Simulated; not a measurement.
# Angle-resolved view of monolayer TiSeS, part 3 of 3

Aim: the bands that angle-resolved photoemission would see on monolayer TiSeS, and the vacuum level.

DFT, PBEsol, plane-wave PAW, default files, scalar-relativistic.

So far. Step 2 (The crystal that the slab is cut from): Forces of up to 0.17 eV/Å remain, so this geometry is not at rest at this level. At -2.8 GPa the cell is away from the equilibrium volume of this level: left free, it would shrink.

## (4) Layer-resolved bands, DOS and potential (continued)

From the Fermi level. Table of planar mean, electrostatic potential by z:

z (Å), planar mean, electrostatic potential (eV) and a bar from the least value:
```
      0.0       5.44 ##############################
      0.5       5.46 ##############################
      1.0       5.49 ##############################
      1.5       5.49 ##############################
      2.0       5.49 ##############################
      2.5       5.49 ##############################
      3.0       5.49 ##############################
      3.5       5.49 ##############################
      4.0       5.49 ##############################
      4.5       5.48 ##############################
      5.0       5.47 ##############################
      5.5       5.40 ##############################
      6.0       5.05 #############################
      6.5       3.25 #########################
      7.0      -3.44 ############
      7.5      -7.05 ####
      8.0      -7.22 ####
      8.5      -8.65 #
      9.0      -9.16 
      9.5      -5.32 ########
     10.0      -4.73 #########
     10.5      -4.14 ##########
     11.0      -2.39 ##############
     11.5       3.05 #########################
     12.0       4.88 #############################
     12.5       5.27 ##############################
     13.0       5.36 ##############################
     13.5       5.38 ##############################
     14.0       5.38 ##############################
     14.5       5.38 ##############################
     15.0       5.38 ##############################
     15.5       5.38 ##############################
     16.0       5.38 ##############################
     16.5       5.38 ##############################
     17.0       5.38 ##############################
     17.5       5.41 ##############################
```

Shapes are the site's partial DOS without matrix elements, which overweights lines from ligand s bands. Intensity against emission energy less the core level's binding energy, zero at the Fermi level; read off at these points; 7 of 11 lines; values in % of the unpolarised maximum:

```
emission energy less the core level's binding energy (eV)  Se K-beta valence  Se K-beta valence, E along x  Se K-beta valence, E along y  Se K-beta valence, E along z  Se L3-N1  Ti L-alpha  S K-beta
                                                   -15.50               1.97                          1.99                          1.99                          1.93      12.7       0.543     0.420
                                                   -15.00               2.21                          2.24                          2.24                          2.15      17.9       0.720     0.486
                                                   -14.50               2.51                          2.57                          2.57                          2.41      26.5        1.02     0.586
                                                   -14.00               2.88                          2.95                          2.95                          2.72      40.1        1.59     0.742
                                                   -13.50               3.28                          3.39                          3.39                          3.07      59.4        2.82     0.967
                                                   -13.00               3.68                          3.80                          3.80                          3.42      82.5        5.66      1.24
                                                   -12.50               4.00                          4.12                          4.12                          3.74      99.1        10.0      1.44
                                                   -12.00               4.22                          4.32                          4.32                          4.00      90.6        9.36      1.36
                                                   -11.50               4.41                          4.48                          4.48                          4.25      62.7        4.82      1.18
                                                   -11.00               4.67                          4.73                          4.73                          4.55      39.0        2.50      1.11
                                                   -10.50               5.07                          5.12                          5.12                          4.96      24.9        1.59      1.16
                                                   -10.00               5.65                          5.70                          5.70                          5.53      16.9        1.20      1.29
                                                    -9.50               6.43                          6.51                          6.51                          6.28      12.2        1.03      1.48
                                                    -9.00               7.48                          7.59                          7.59                          7.27      9.15       0.987      1.75
                                                    -8.50               8.89                          9.05                          9.05                          8.56      7.16        1.03      2.14
                                                    -8.00               10.8                          11.0                          11.0                          10.3      5.80        1.16      2.68
                                                    -7.50               13.4                          13.8                          13.8                          12.6      4.86        1.40      3.51
                                                    -7.00               17.1                          17.8                          17.8                          15.8      4.22        1.83      4.84
                                                    -6.50               22.6                          23.6                          23.6                          20.5      3.85        2.67      7.25
                                                    -6.00               30.5                          32.1                          32.1                          27.2      3.81        4.75      12.4
                                                    -5.50               41.4                          43.6                          43.6                          37.0      4.26        11.4      24.4
                                                    -5.00               54.9                          57.3                          57.3                          50.1      5.33        23.0      45.0
                                                    -4.50               68.4                          70.0                          70.0                          65.0      6.54        38.1      68.7
                                                    -4.00               78.7                          78.2                          78.2                          79.6      6.80        41.7      72.7
                                                    -3.50               86.1                          82.4                          82.4                          93.5      6.16        49.3      75.2
                                                    -3.00               92.8                          85.9                          85.9                           106      6.20        83.2      95.8
                                                    -2.50               98.2                          88.6                          88.6                           117      6.38        92.6      92.9
                                                    -2.17               99.9                          89.1                          89.1                           121      6.38        59.4      74.5
                                                    -2.08              100.0                          89.0                          89.0                           122      6.32        52.4      70.3
                                                    -2.00               99.8                          88.8                          88.8                           122      6.23        47.3      67.1
                                                    -1.50               94.3                          84.9                          84.9                           113      5.16        39.0      55.5
                                                    -1.00               80.4                          74.8                          74.8                          91.2      3.61        32.6      36.8
                                                    -0.50               61.7                          59.4                          59.4                          65.9      2.37        25.9      18.8
                                                     0.00               44.4                          43.4                          43.4                          45.9      1.73        20.6      10.5
                                                     0.50               31.5                          30.8                          30.8                          32.5      1.29        3.52      5.65
                                                     1.00               22.8                          22.2                          22.2                          23.9      1.04        1.86      3.76
```

Sums over each group's atoms; left-over states aren't shared out by site. Site centres, by row:

| group | element | shell | occupied states | centre of occupied part (eV) | centre up to the window's top (eV) |
| --- | --- | --- | --- | --- | --- |
| layer 1 | Se | 4s | 1.843 | -11.86 | -11.31 |
| layer 1 | Se | 4p | 4.322 | -2.784 | -1.541 |
| layer 2 | Ti | 4s | 0.5829 | -9.068 | -7.459 |
| layer 2 | Ti | 3d | 2.828 | -3.498 | 0.4376 |
| layer 3 | S | 3s | 1.77 | -11.82 | -11.01 |
| layer 3 | S | 3p | 4.422 | -3.182 | -1.934 |

Shapes are the site's partial DOS without matrix elements, which overweights lines from ligand s bands. Emission peaks, by row:

```
                        line  energy (eV)  height (%)
           Se K-beta valence         -2.1         100
Se K-beta valence, E along x         -2.2       89.17
Se K-beta valence, E along y         -2.2       89.17
Se K-beta valence, E along z        -2.05       121.9
                    Se L3-N1        -12.4         100
                    Se L3-N1        -4.15       6.882
                  Ti L-alpha        -12.3        10.8
                  Ti L-alpha         -4.2       43.28
                  Ti L-alpha        -2.65         100
                  Ti L-alpha        -1.45       39.15
                  Ti L-alpha        -0.45       26.02
                    S K-beta         -4.2       74.24
                    S K-beta        -2.75         100
         S K-beta, E along x         -4.3       76.33
         S K-beta, E along x         -2.7       102.1
         S K-beta, E along y         -4.3       76.33
         S K-beta, E along y         -2.7       102.1
         S K-beta, E along z        -3.05       104.6
                      S L2,3       -12.35         100
                      S L2,3        -4.15       5.647
```

The spectra weight each projected shell by its atomic cross section (Dirac–Hartree–Slater) and angular factor, for unpolarised light with the analyser at 60° from the beam. Broadening, on top of any smearing of the DOS itself: a Gaussian of 0.15 eV and a Lorentzian of 0.1 eV plus 0.08 times the binding energy (full widths), Fermi edge at 300 K. Each atom is damped by exp[−depth/(λ cos θ)], θ = 45° from the normal, λ from the universal curve. Curves are cut 10 eV under the photon energy, above any shell that the free atom's threshold puts out of reach, or at the lower edge of the window: 15.8 eV at 100 eV, 15.8 eV at 1486.7 eV and 15.8 eV at 5950 eV. A star in tables and legends marks shells that hold the states left over by the projection (1.0 % of the filled ones), a stand-in for orbitals that the files don't project on. Dipole terms alone, which is rough above 3 keV; no background, satellites or final-state effects.

How the area divides among the shells (%):

```csv
shell,100 eV,1486.7 eV,5950 eV
Se 4s,8.8,26.2,45.1
Se 4p,7.9,38.9,28.9
Ti 4s,0.6,1.6,2.1
Ti 3d,57.2,2.9,0.3
S 3s,6.9,18.7,20.2
S 3p,18.5,11.6,3.5
```

Cross sections used, in Mb an electron:

```csv
shell,100 eV,1486.7 eV,5950 eV
Se 4s,0.065,0.0011,6.6e-5
Se 4p,0.027,6.9e-4,1.9e-5
Ti 4s,0.022,2.3e-4,1.0e-5
Ti 3d,0.44,9.2e-5,3.0e-7
S 3s,0.12,9.8e-4,3.4e-5
S 3p,0.13,2.5e-4,2.5e-6
```

Regions along c: top from 10.1 to 14.4 Å, middle from 8.2 to 9.8 Å, bottom from 3.5 to 7.8 Å.

States with weight above 0.08 nearest the zero at K of the zone, within the window kept, -5.5 to 3.4 eV (levels that the program groups as degenerate share a row):

```
E (eV)  weight, total  weight, top  weight, middle  weight, bottom
 -4.47           1.00         0.01            0.25            0.57
 -4.23           1.00         0.29            0.16            0.37
 -4.22           1.00         0.48            0.32            0.04
 -2.92           1.00         0.40            0.09            0.36
 -2.54           1.00         0.07            0.34            0.48
 -2.40           1.00         0.45            0.45            0.02
  1.39           1.00         0.02            0.82            0.05
  1.61           1.00         0.08            0.79            0.08
  1.66           1.00         0.15            0.72            0.07
  3.22           1.00         0.13            0.74            0.06
```

States with weight above 0.08 nearest the zero at Γ of the zone, within the window kept, -5.5 to 3.4 eV (levels that the program groups as degenerate share a row):

```csv
E (eV),"weight, total","weight, top","weight, middle","weight, bottom"
-4.90,1.00,0.20,0.45,0.28
-2.54,2.00,0.12,1.00,0.58
-1.76,1.00,0.37,0.23,0.23
0.56,2.00,0.06,1.63,0.11
0.66,2.00,0.85,0.27,0.57
0.98,1.00,0.08,0.55,0.22
```

States with weight above 0.08 nearest the zero at M of the zone, within the window kept, -5.5 to 3.4 eV (levels that the program groups as degenerate share a row):

```csv
E (eV),"weight, total","weight, top","weight, middle","weight, bottom"
-5.50,1.00,0.26,0.25,0.32
-4.40,1.00,0.36,0.16,0.33
-3.01,1.00,0.14,0.42,0.34
-2.66,1.00,0.08,0.34,0.41
-2.06,1.00,0.40,0.31,0.19
-0.96,1.00,0.46,0.19,0.18
-0.06,1.00,0.08,0.59,0.21
1.71,1.00,0.00,0.95,0.01
2.11,1.00,0.03,0.86,0.03
```

The largest force component on a free atom is 0.057 eV/Å, a little over the usual target of 0.03 eV/Å. At the Fermi level the DOS is 0.89 states/eV a cell, and on the broadened curves Ti 3d holds 69 % of the total there.

## (5) Without the dipole correction

Leaving out the dipole correction shows the spurious field between unlike faces.

Contents of input.yaml:

```yaml
crystal:
  lattice:
    - [3.3641718811, 0.0, 0.0]
    - [-1.6820859406, 2.9134583118, 0.0]
    - [0.0, 0.0, 17.9203091127]
  atoms:
    - { symbol: Se, position: [0.6666666667, 0.3333333333, 0.5839447611] }
    - { symbol: Ti, position: [0.3333333333, 0.6666666667, 0.4925090764] }
    - { symbol: S, position: [0.0, 0.0, 0.4162897055] }
kpoints:
  mp_grid: { grid: [12, 12, 1] }
scf:
  occupations: { method: fermi_dirac, width: 0.05 }
  n_extra_bands: 8
hamiltonian:
  xc: pbesol
  pseudopotentials: { kind: paw }
output:
  forces: true
  write_potential: true
  volumetric_format: []
  dos:
    projected: true
    de: 0.05
    e_range: [-30, 12]
    method: { smearing: { sigma: 0.15, scheme: gaussian } }
```

Run with:

```console
$ dft run input.yaml --threads 2 --pin off --max-ram 4096MiB --backend cpu --events-out ev --progress --plain --runs-dir out
```

Numbers of over 12 decimals in the logs are rounded to 6 here.

Output:

```text
[...]
Crystal: 3 atoms, lattice volume = 175.644 Å³
Basis set: ecut = 420 eV, 3503 PW (Γ), exchange–correlation on 48×48×240 points (8 copies of the dense FFT grid, shifted against one another)
Bands: 25, of which v1, the nominal top of the filled ones, is band 17 counted from 1 (16 counted from 0)
Symmetry: 6 space group operations
[...]
k-points: 19 of 144 (time reversal used)
[...]
SCF iter   1: F=—  HF=-8786.700983 eV  |F-HF|=—  |Δ(HF+E_count)|=         —  Δρ=3.63e-3  dr2=1.22e-1  ethr=1.77e-3  ⟨swp⟩=8.3  Hψ=2682  notcnv=0  defer=9
[...]
SCF iter   7: F=-8786.687318 eV  HF=-8786.687318 eV  |F-HF|=9.04e-8  |Δ(HF+E_count)|=   1.57e-7  Δρ=3.21e-6  dr2=1.15e-8  ethr=2.94e-10  ⟨swp⟩=18.6  Hψ=3823  notcnv=0
SCF 1 converged in 7 iterations: F = -8786.687318 eV  dr2 = 1.15e-8
[...]
SCF converged after 7 iterations
Free energy (F): -8786.687318 eV
[...]
Internal energy: -8786.679220 eV  (E = F + TS)
E sigma→0 (E₀):  -8786.683269 eV
Entropy (-TS):   -0.008098 eV (-2.699 meV/atom)
Fermi energy:    -0.512276 eV
[...]
--- Forces (eV/Å), atoms counted from 1 ---
  atom   1  Se     0.00000000    -0.00000000     0.05619555
  atom   2  Ti     0.00000000     0.00000000    -0.01631982
  atom   3  S      0.00000000     0.00000000    -0.03989714
  max |Σ_I F_I| component: 2.14e-5 eV/Å
--- Band table (eV; the first three rows and the last of 19) ---
  k-point 0: bands = [... 13 lower, -3.0480, -2.2755, 0.0482, 0.0482, 0.1436, 0.1436, 0.4684, 3.3401, ... 4 higher]
  k-point 1: bands = [... 13 lower, -3.0275, -2.0105, -0.8066, -0.4725, 0.2141, 0.6349, 0.7878, 2.9555, ... 4 higher]
  k-point 2: bands = [... 13 lower, -2.9886, -2.1505, -1.6687, -0.9596, 0.0765, 1.0209, 1.0414, 2.4714, ... 4 higher]
  k-point 18: bands = [... 13 lower, -4.7284, -3.4361, -3.0562, -2.9141, 0.8763, 1.0979, 1.1469, 2.7119, ... 4 higher]
```

Wall time 4.4 s (2 threads of Arm Neoverse V1, shared host); peak memory 0.43 GiB.

Residual by cycle:

cycle, log10 residual and a bar from the least value:
```
        1       -0.9 ##############################
        2       -1.1 #############################
        3       -2.4 ########################
        4       -4.3 ################
        5       -5.6 ##########
        6       -6.6 ######
        7       -7.9
```

The run finished; it serves as a test, and its numbers are not taken as the result.

## (6) What came out

```
work function : 5.38 eV (other face 5.49 eV)
```

What this shows: The Fermi level of monolayer TiSeS lies 5.38 eV (other face 5.49 eV) below the vacuum. At 1486.7 eV the valence spectrum has its highest listed peaks within 13 eV at 1.4 eV (Se 4p), 2.1 eV (Se 4p), 2.9 eV (Se 4p), 4.2 eV (Se 4p) and 12.3 eV (Se 4s). The shell named is the one with most of the intensity, cross sections included, not always the one with most states there. In the main run, from 1486.7 eV towards hard X-rays the Se 4s share grows by 19 points, as its cross section falls more slowly with photon energy than those of the shells it gains on. The run has no spin polarisation and ends without a clear gap; magnetic or distorted states weren't searched for. The structure comes from a computed Materials Project entry, not from a measurement. Small or evenly spaced maxima in the DOS and spectra can be ripples of the k-mesh.

[Logs are printed without paths, hosts, clocks, repeated set-up lines and the standing remarks that a program may print on its own settings, such as how far it seeks lower states.]

[Hosts, paths, dates, database ids (printed as entryN), source tags and the programs' standing remarks are cut or masked in the printed files.]

[Maps of the electrostatic potential energy from the program leave out the sawtooth potential of an applied field or a dipole correction, so their vacuum need not be flat; work functions include it.]
